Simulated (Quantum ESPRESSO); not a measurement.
# Titanium (P6_3/mmc): phonons by level of theory, part 3 of 4

How much do the vibrations of Titanium (P6_3/mmc) move from one level of theory to another?

Quantum ESPRESSO 7.5; DFT LDA, scalar-relativistic, plane waves, PseudoDojo norm-conserving pseudopotentials.

So far. Step 9 (Zone-centre response, PBE, PseudoDojo NC): The acoustic modes at Γ come out as far as 2.4 cm⁻¹ from zero, where they should vanish, a small numerical error. Step 10 (Modes with the sum rule, PBE, PseudoDojo NC): With PBE and PseudoDojo NC the highest optical mode lies at 184 cm⁻¹, -12.3 % from the first level, in a cell 8.0 % larger.

## (11) Check by a frozen phonon, PBE, PseudoDojo NC

Level of this step: DFT PBE, scalar-relativistic, plane waves, PseudoDojo norm-conserving pseudopotentials (Quantum ESPRESSO).

The atoms are moved along one mode, by 0.015 Å at most in any Cartesian component, and the restoring forces give its frequency without the response code: a check of the response kernel of this functional.

Input file frozen.in:

```
&CONTROL
  calculation = 'scf'
  prefix      = 'x'
  outdir      = './tmp'
  pseudo_dir  = './pseudo'
  tprnfor     = .true.
/
&SYSTEM
  ibrav       = 4
  celldm(1)   = 5.55714533
  celldm(3)   = 1.58017235
  nat         = 2
  ntyp        = 1
  ecutwfc     = 84.0
  occupations = 'smearing'
  smearing    = 'mv'
  degauss     = 0.02
/
&ELECTRONS
  conv_thr         = 1.0d-11
  mixing_beta      = 0.7
  electron_maxstep = 100
/
ATOMIC_SPECIES
 Ti     47.8670  Ti.upf
ATOMIC_POSITIONS crystal
 Ti     0.333333333   0.666666667   0.253228003
 Ti     0.666666667   0.333333333   0.746771997
K_POINTS automatic
 16 16 8 0 0 0
```

Command:

```sh
$ OMP_NUM_THREADS=1 mpirun -n 4 pw.x -nk 4 -in frozen.in > frozen.out
```

Log:

```text
[banner, memory and clock lines left out]
Program PWSCF v.7.5

     G-vector sticks info

     bravais-lattice index     =            4
     lattice parameter (alat)  =       5.5571  a.u.
     unit-cell volume          =     234.8499 (a.u.)^3
     number of atoms/cell      =            2
     number of atomic types    =            1
     number of electrons       =        24.00
     number of Kohn-Sham states=           16
     kinetic-energy cutoff     =      84.0000  Ry
     charge density cutoff     =     336.0000  Ry
     scf convergence threshold =      1.0E-11
     mixing beta               =       0.7000
     number of iterations used =            8  plain     mixing
     Exchange-correlation= PBE
                           (   1   4   3   4   0   0   0)

     celldm(1)=   5.557145  celldm(2)=   0.000000  celldm(3)=   1.580172
     celldm(4)=   0.000000  celldm(5)=   0.000000  celldm(6)=   0.000000

     crystal axes: (cart. coord. in units of alat)
               a(1) = (   1.000000   0.000000   0.000000 )
               a(2) = (  -0.500000   0.866025   0.000000 )
               a(3) = (   0.000000   0.000000   1.580172 )

     reciprocal axes: (cart. coord. in units 2 pi/alat)
               b(1) = (  1.000000  0.577350 -0.000000 )
               b(2) = (  0.000000  1.154701  0.000000 )
               b(3) = (  0.000000 -0.000000  0.632842 )

     PseudoPot. # 1 for Ti read from file:
     ./pseudo/Ti.upf
     Pseudo is Norm-conserving + core correction, Zval = 12.0
     Using radial grid of 1586 points,  6 beta functions with:
                l(1) =   0
                l(2) =   0
                l(3) =   1
                l(4) =   1
                l(5) =   2
                l(6) =   2

     atomic species   valence    mass     pseudopotential
     Ti               12.00    47.86700     Ti( 1.00)

     12 Sym. Ops., with inversion, found

   Cartesian axes

     site n.     atom                  positions (alat units)
         1        Ti     tau(   1) = (  -0.0000000   0.5773503   0.4001439  )
         2        Ti     tau(   2) = (   0.5000000   0.2886751   1.1800285  )

     number of k points=   213  Marzari-Vanderbilt smearing, width (Ry)=  0.0200

     Number of k-points >= 100: set verbosity='high' to print them.

     Dense  grid:    24375 G-vectors     FFT dimensions: (  36,  36,  54)

     Initial potential from superposition of free atoms

     starting charge      23.9968, renormalised to      24.0000
     Starting wfcs are   20 randomized atomic wfcs

     per-process dynamical memory:    62.1 Mb

     Self-consistent Calculation

     iteration #  1     ecut=    84.00 Ry     beta= 0.70
     Davidson diagonalization with overlap
     ethr =  1.00E-02,  avg # of iterations =  2.9

     Threshold (ethr) on eigenvalues was too large:
     Diagonalizing with lowered threshold

     Davidson diagonalization with overlap
     ethr =  1.79E-04,  avg # of iterations =  4.4

     total energy              =    -237.39167632 Ry
     estimated scf accuracy    <       0.08437146 Ry

     iteration #  2     ecut=    84.00 Ry     beta= 0.70
     Davidson diagonalization with overlap
     ethr =  3.52E-04,  avg # of iterations =  2.9

     total energy              =    -237.41575853 Ry
     estimated scf accuracy    <       0.02697943 Ry

     iteration #  3     ecut=    84.00 Ry     beta= 0.70
     Davidson diagonalization with overlap
     ethr =  1.12E-04,  avg # of iterations =  2.0

     total energy              =    -237.42066261 Ry
     estimated scf accuracy    <       0.00044656 Ry

     iteration #  4     ecut=    84.00 Ry     beta= 0.70
     Davidson diagonalization with overlap
     ethr =  1.86E-06,  avg # of iterations =  6.2

     total energy              =    -237.42103602 Ry
     estimated scf accuracy    <       0.00059949 Ry

     iteration #  5     ecut=    84.00 Ry     beta= 0.70
     Davidson diagonalization with overlap
     ethr =  1.86E-06,  avg # of iterations =  2.1

     total energy              =    -237.42107121 Ry
     estimated scf accuracy    <       0.00007710 Ry

     iteration #  6     ecut=    84.00 Ry     beta= 0.70
     Davidson diagonalization with overlap
     c_bands:  1 eigenvalues not converged
     ethr =  3.21E-07,  avg # of iterations =  4.4

     total energy              =    -237.42110595 Ry
     estimated scf accuracy    <       0.00001171 Ry

     iteration #  7     ecut=    84.00 Ry     beta= 0.70
     Davidson diagonalization with overlap
     ethr =  4.88E-08,  avg # of iterations =  3.5

     total energy              =    -237.42110591 Ry
     estimated scf accuracy    <       0.00000315 Ry

     iteration #  8     ecut=    84.00 Ry     beta= 0.70
     Davidson diagonalization with overlap
     ethr =  1.31E-08,  avg # of iterations =  4.4

     total energy              =    -237.42110680 Ry
     estimated scf accuracy    <       0.00000002 Ry

     iteration #  9     ecut=    84.00 Ry     beta= 0.70
     Davidson diagonalization with overlap
     ethr =  8.82E-11,  avg # of iterations =  8.7

     total energy              =    -237.42110688 Ry
     estimated scf accuracy    <       0.00000003 Ry

     iteration # 10     ecut=    84.00 Ry     beta= 0.70
     Davidson diagonalization with overlap
     ethr =  8.82E-11,  avg # of iterations =  2.5

     total energy              =    -237.42110689 Ry
     estimated scf accuracy    <          3.9E-11 Ry

     iteration # 11     ecut=    84.00 Ry     beta= 0.70
     Davidson diagonalization with overlap
     ethr =  1.61E-13,  avg # of iterations = 10.8

     total energy              =    -237.42110689 Ry
     estimated scf accuracy    <          2.3E-10 Ry

     iteration # 12     ecut=    84.00 Ry     beta= 0.70
     Davidson diagonalization with overlap
     ethr =  1.61E-13,  avg # of iterations =  3.4

     total energy              =    -237.42110689 Ry
     estimated scf accuracy    <          3.0E-11 Ry

     iteration # 13     ecut=    84.00 Ry     beta= 0.70
     Davidson diagonalization with overlap
     ethr =  1.25E-13,  avg # of iterations =  3.0

     End of self-consistent calculation

     Number of k-points >= 100: set verbosity='high' to print the bands.

     the Fermi energy is    13.3649 ev

!    total energy              =    -237.42110689 Ry
     estimated scf accuracy    <          2.7E-13 Ry
     smearing contrib. (-TS)   =       0.00018479 Ry
     internal energy E=F+TS    =    -237.42129167 Ry

     The total energy is F=E-TS. E is the sum of the following terms:
     one-electron contribution =     -81.21166730 Ry
     hartree contribution      =      48.49861705 Ry
     xc contribution           =     -34.89624585 Ry
     ewald contribution        =    -169.81199557 Ry

     convergence has been achieved in  13 iterations

     Forces acting on atoms (cartesian axes, Ry/au):

     atom    1 type  1   force =     0.00000000    0.00000000   -0.00356326
     atom    2 type  1   force =     0.00000000    0.00000000    0.00356326

     Total force =     0.005039     Total SCF correction =     0.000001

     XML data file, charge density, pseudopotentials, collected wavefunctions
```

The job ended after 2.3 min (4 MPI ranks of Intel Xeon at 2.50GHz (Skylake/Cascade Lake), shared host).

Read from the output:

```yaml
frequency_from_the_forces: 186.3 cm⁻¹
frequency_from_linear_response: 184.4 cm⁻¹
```

The forces give 186.3 cm⁻¹ against 184.4 cm⁻¹ from linear response after the sum rule.

## (12) Check by a frozen phonon, PBE, PseudoDojo NC

The atoms are moved along one mode, by 0.015 Å at most in any Cartesian component, and the restoring forces give its frequency without the response code: a check of the response kernel of this functional.

Changes to frozen.in since step 11:

```diff
@@ -26,4 +26,4 @@
 ATOMIC_POSITIONS crystal
- Ti     0.333333333   0.666666667   0.253228003
- Ti     0.666666667   0.333333333   0.746771997
+ Ti     0.338434134   0.666666667   0.250000000
+ Ti     0.661565866   0.333333333   0.750000000
 K_POINTS automatic
```

Log:

```text
[banners, grids, parts of the stress and lines that vanish by symmetry left out]
[banner, memory and clock lines left out]
Program PWSCF v.7.5

[...]
kinetic-energy cutoff     =      84.0000  Ry
     charge density cutoff     =     336.0000  Ry
     scf convergence threshold =      1.0E-11
[...]
Exchange-correlation= PBE
                           (   1   4   3   4   0   0   0)
[...]
4 Sym. Ops., with inversion, found ( 2 have fractional translation)
[...]
number of k points=   650  Marzari-Vanderbilt smearing, width (Ry)=  0.0200
[...]
c_bands:  1 eigenvalues not converged
[...]
c_bands:  1 eigenvalues not converged
[...]
End of self-consistent calculation
[...]
the Fermi energy is    13.3637 ev
!    total energy              =    -237.42115605 Ry
[...]
convergence has been achieved in  13 iterations
[...]
atom    1 type  1   force =    -0.00179233    0.00002085    0.00000000
     atom    2 type  1   force =     0.00179233   -0.00002085    0.00000000
     Total force =     0.002535     Total SCF correction =     0.000000

     XML data file, charge density, pseudopotentials, collected wavefunctions
```

It took 6.5 min on 4 MPI ranks; 26 min of CPU time.

Read from the output:

```yaml
frequency_from_the_forces: 132.1 cm⁻¹
frequency_from_linear_response: 132.2 cm⁻¹
```

The forces give 132.1 cm⁻¹ against 132.2 cm⁻¹ from linear response after the sum rule.

## (13) Relaxing the cell and atoms, PBEsol, PseudoDojo NC

The potential files change with the level, under the same file names as before.

This step: DFT PBEsol, scalar-relativistic, plane waves, PseudoDojo norm-conserving pseudopotentials (Quantum ESPRESSO 7.5).

Input file relax.in:

```
&CONTROL
  calculation   = 'vc-relax'
  prefix        = 'x'
  outdir        = './tmp'
  pseudo_dir    = './pseudo'
  tprnfor       = .true.
  tstress       = .true.
  forc_conv_thr = 2.0d-05
  etot_conv_thr = 1.0d-07
  nstep         = 40
/
&SYSTEM
  ibrav       = 4
  celldm(1)   = 5.41597162
  celldm(3)   = 1.58034243
  nat         = 2
  ntyp        = 1
  ecutwfc     = 101
  occupations = 'smearing'
  smearing    = 'mv'
  degauss     = 0.02
/
&ELECTRONS
  conv_thr         = 1.0d-11
  mixing_beta      = 0.7
  electron_maxstep = 100
/
&IONS
/
&CELL
  press_conv_thr = 0.2
/
ATOMIC_SPECIES
 Ti     47.8670  Ti.upf
ATOMIC_POSITIONS crystal
 Ti     0.333333333   0.666666667   0.250000000
 Ti     0.666666667   0.333333333   0.750000000
K_POINTS automatic
 15 15 8 0 0 0
```

Command:

```sh
$ OMP_NUM_THREADS=1 mpirun -n 4 pw.x -nk 4 -in relax.in > relax.out
```

Log:

```text
[banners, grids, parts of the stress and lines that vanish by symmetry left out]
[banner, memory and clock lines left out]
Program PWSCF v.7.5

[...]
kinetic-energy cutoff     =     101.0000  Ry
     charge density cutoff     =     404.0000  Ry
     scf convergence threshold =      1.0E-11
[...]
energy convergence thresh.=      1.0E-07
     force convergence thresh. =      2.0E-05
     press convergence thresh. =      2.0E-01
     Exchange-correlation= PBESOL
                           (   1   4  10   8   0   0   0)
[...]
24 Sym. Ops., with inversion, found (12 have fractional translation)
[...]
number of k points=   135  Marzari-Vanderbilt smearing, width (Ry)=  0.0200
[...]
End of self-consistent calculation
[...]
the Fermi energy is    14.4949 ev
!    total energy              =    -237.20156552 Ry
[...]
24 Sym. Ops., with inversion, found (12 have fractional translation)
[...]
number of k points=   135  Marzari-Vanderbilt smearing, width (Ry)=  0.0200
[...]
c_bands:  1 eigenvalues not converged
     c_bands:  1 eigenvalues not converged
     c_bands:  3 eigenvalues not converged
     c_bands:  1 eigenvalues not converged
[...]
c_bands:  1 eigenvalues not converged
     c_bands:  1 eigenvalues not converged
[...]
End of self-consistent calculation
[...]
the Fermi energy is    13.8647 ev
!    total energy              =    -237.20291329 Ry
[...]
convergence has been achieved in  14 iterations
[...]
atom    1 type  1   force =     0.00000000    0.00000000    0.00000000
     atom    2 type  1   force =    -0.00000000   -0.00000000   -0.00000000
     Total force =     0.000000     Total SCF correction =     0.000000
[...]
total   stress  (Ry/bohr**3)                   (kbar)     P=       -0.02
[...]
XML data file, charge density, pseudopotentials, collected wavefunctions
```

Run time: 8.4 min. Hardware: 4 MPI ranks; 33 min of CPU time.

Relaxation path:

| step | energy less that of the first step (eV) | largest force (eV/Å) | pressure (GPa) | volume (Å³) |
| --- | --- | --- | --- | --- |
| 1 | 0.0000 | 0.0000 | 4.84 | 32.22 |
| 2 | -0.0160 | 0.0000 | 1.63 | 33.02 |
| 3 | -0.0183 | 0.0000 | 0.07 | 33.44 |
| 4 | -0.0183 | 0.0000 | 0.00 | 33.46 |
| 5 | -0.0183 | 0.0000 | -0.01 | 33.47 |
| 6 | -0.0183 | 0.0000 | -0.01 | 33.47 |
| 7 | -0.0183 | 0.0000 | 0.00 | 33.47 |
| 8 | -0.0183 | 0.0000 | 0.00 | 33.47 |

| conventional cell, symmetrised | before | after | change |
| --- | --- | --- | --- |
| a (Å) | 2.866 | 2.903 | +1.3 % |
| b (Å) | 2.866 | 2.903 | +1.3 % |
| c (Å) | 4.529 | 4.586 | +1.3 % |
| volume (Å³/atom) | 16.11 | 16.73 | +3.9 % |

The relaxed structure:

```cif
data_structure
_symmetry_space_group_name_H-M 'P 1'
_symmetry_Int_Tables_number 1
_cell_length_a 2.9028
_cell_length_b 2.9028
_cell_length_c 4.5859
_cell_angle_alpha 90.000
_cell_angle_beta 90.000
_cell_angle_gamma 120.000
_cell_volume 33.47
loop_
_atom_site_label
_atom_site_type_symbol
_atom_site_fract_x
_atom_site_fract_y
_atom_site_fract_z
_atom_site_occupancy
Ti1 Ti 0.33333 0.66667 0.25000 1
Ti2 Ti 0.66667 0.33333 0.75000 1
```

This step gave:

| Item | Value |
| --- | --- |
| volume per atom | 16.73 Å³ |
| pressure | -0.002 GPa |

The volume changes by +3.9 % from the cell with which this run began.

## (14) Ground state, PBEsol, PseudoDojo NC

Input file scf.in:

```
&CONTROL
  calculation = 'scf'
  prefix      = 'x'
  outdir      = './tmp'
  pseudo_dir  = './pseudo'
  tprnfor     = .true.
  tstress     = .true.
/
&SYSTEM
  ibrav       = 4
  celldm(1)   = 5.48553732
  celldm(3)   = 1.57981953
  nat         = 2
  ntyp        = 1
  ecutwfc     = 84.0
  occupations = 'smearing'
  smearing    = 'mv'
  degauss     = 0.02
/
&ELECTRONS
  conv_thr         = 1.0d-12
  mixing_beta      = 0.7
  electron_maxstep = 100
/
ATOMIC_SPECIES
 Ti     47.8670  Ti.upf
ATOMIC_POSITIONS crystal
 Ti     0.333333333   0.666666667   0.250000000
 Ti     0.666666667   0.333333333   0.750000000
K_POINTS automatic
 16 16 8 0 0 0
```

Command:

```sh
$ OMP_NUM_THREADS=1 mpirun -n 4 pw.x -nk 4 -in scf.in > scf.out
```

Log:

```text
[banners, grids, parts of the stress and lines that vanish by symmetry left out]
[banner, memory and clock lines left out]
Program PWSCF v.7.5

[...]
kinetic-energy cutoff     =      84.0000  Ry
     charge density cutoff     =     336.0000  Ry
     scf convergence threshold =      1.0E-12
[...]
Exchange-correlation= PBESOL
                           (   1   4  10   8   0   0   0)
[...]
24 Sym. Ops., with inversion, found (12 have fractional translation)
[...]
number of k points=   150  Marzari-Vanderbilt smearing, width (Ry)=  0.0200
[...]
End of self-consistent calculation
[...]
the Fermi energy is    13.8646 ev
!    total energy              =    -237.20287620 Ry
[...]
convergence has been achieved in  15 iterations
[...]
atom    1 type  1   force =     0.00000000    0.00000000    0.00000000
     atom    2 type  1   force =     0.00000000    0.00000000    0.00000000
     Total force =     0.000000     Total SCF correction =     0.000000
[...]
total   stress  (Ry/bohr**3)                   (kbar)     P=       -0.09
[...]
XML data file, charge density, pseudopotentials, collected wavefunctions
```

Run time: 97 s. Hardware: 4 MPI ranks; 6.5 min of CPU time.

This step gave:

* pressure: -0.009000 GPa

## (15) Linear response at Γ, PBEsol, PseudoDojo NC

It starts from a fresh copy of the ground state of step 14.

Input file ph.in:

```
phonons
&INPUTPH
  prefix       = 'x'
  outdir       = './tmp'
  fildyn       = 'g.dyn'
  tr2_ph       = 1.0d-18
  alpha_mix(1) = 0.4
  nmix_ph      = 8
/
0.000000000000 0.000000000000 0.000000000000
```

Command:

```sh
$ OMP_NUM_THREADS=1 mpirun -n 4 ph.x -nk 4 -in ph.in > ph.out
```

Log:

```text
[banners, grids, parts of the stress and lines that vanish by symmetry left out]
[banner, memory and clock lines left out]
Program PHONON v.7.5

[...]
Exchange-correlation= PBESOL
                           (   1   4  10   8   0   0   0)
[...]
kinetic-energy cut-off    =      84.0000  Ry
     charge density cut-off    =     336.0000  Ry
     convergence threshold     =      1.0E-18
[...]
Exchange-correlation= PBESOL
                           (   1   4  10   8   0   0   0)
[...]
q = (   0.0000000   0.0000000   0.0000000 )
     25 Sym.Ops. (with q -> -q+G )
     G cutoff =  256.1049  (  23433 G-vectors)     FFT grid: ( 36, 36, 54)
     number of k points=   150  Marzari-Vanderbilt smearing, width (Ry)=  0.0200
[...]
Mode symmetry, D_6h(6/mmm) point group:
[...]
Representation #   1 mode #   1
[...]
End of self-consistent calculation
     Convergence has been achieved
     Representation #   2 modes #   2   3
[...]
End of self-consistent calculation
     Convergence has been achieved
     Representation #   3 mode #   4
[...]
End of self-consistent calculation
     Convergence has been achieved
     Representation #   4 modes #   5   6
[...]
End of self-consistent calculation
     Convergence has been achieved
[...]
q = (    0.000000000   0.000000000   0.000000000 )
[...]
freq (    1) =      -0.040703 [THz] =      -1.357690 [cm-1]
     freq (    2) =      -0.017949 [THz] =      -0.598701 [cm-1]
     freq (    3) =      -0.017949 [THz] =      -0.598701 [cm-1]
     freq (    4) =       3.812039 [THz] =     127.155940 [cm-1]
     freq (    5) =       3.812039 [THz] =     127.155940 [cm-1]
     freq (    6) =       5.924822 [THz] =     197.630793 [cm-1]
[...]
Mode symmetry, D_6h(6/mmm) point group:
     freq (   1-   1) =         -1.4  [cm-1]   --> A_2u            I
     freq (   2-   3) =         -0.6  [cm-1]   --> E_1u            I
     freq (   4-   5) =        127.2  [cm-1]   --> E_2g            R
     freq (   6-   6) =        197.6  [cm-1]   --> B_1g
```

Wall time 19 min (4 MPI ranks).

Numbers from this step:

```
largest acoustic frequency at the zone centre before the sum rule : -1.36 cm⁻¹
highest optical zone-centre mode (no LO-TO term)                  : 197.6 cm⁻¹
lowest optical zone-centre mode                                   : 127.2 cm⁻¹
```

The acoustic modes at Γ come out as far as 1.4 cm⁻¹ from zero, where they should vanish, a small numerical error.

(Part 3 of 4 ends here.)

[Host names and launcher messages were left out of these logs when they were recorded.]

[Logs are printed without paths, hosts, clocks, repeated set-up lines and the standing remarks that a program may print on its own settings, such as how far it seeks lower states.]

[Hosts, paths, dates, database ids (printed as entryN), source tags and the programs' standing remarks are cut or masked in the printed files.]
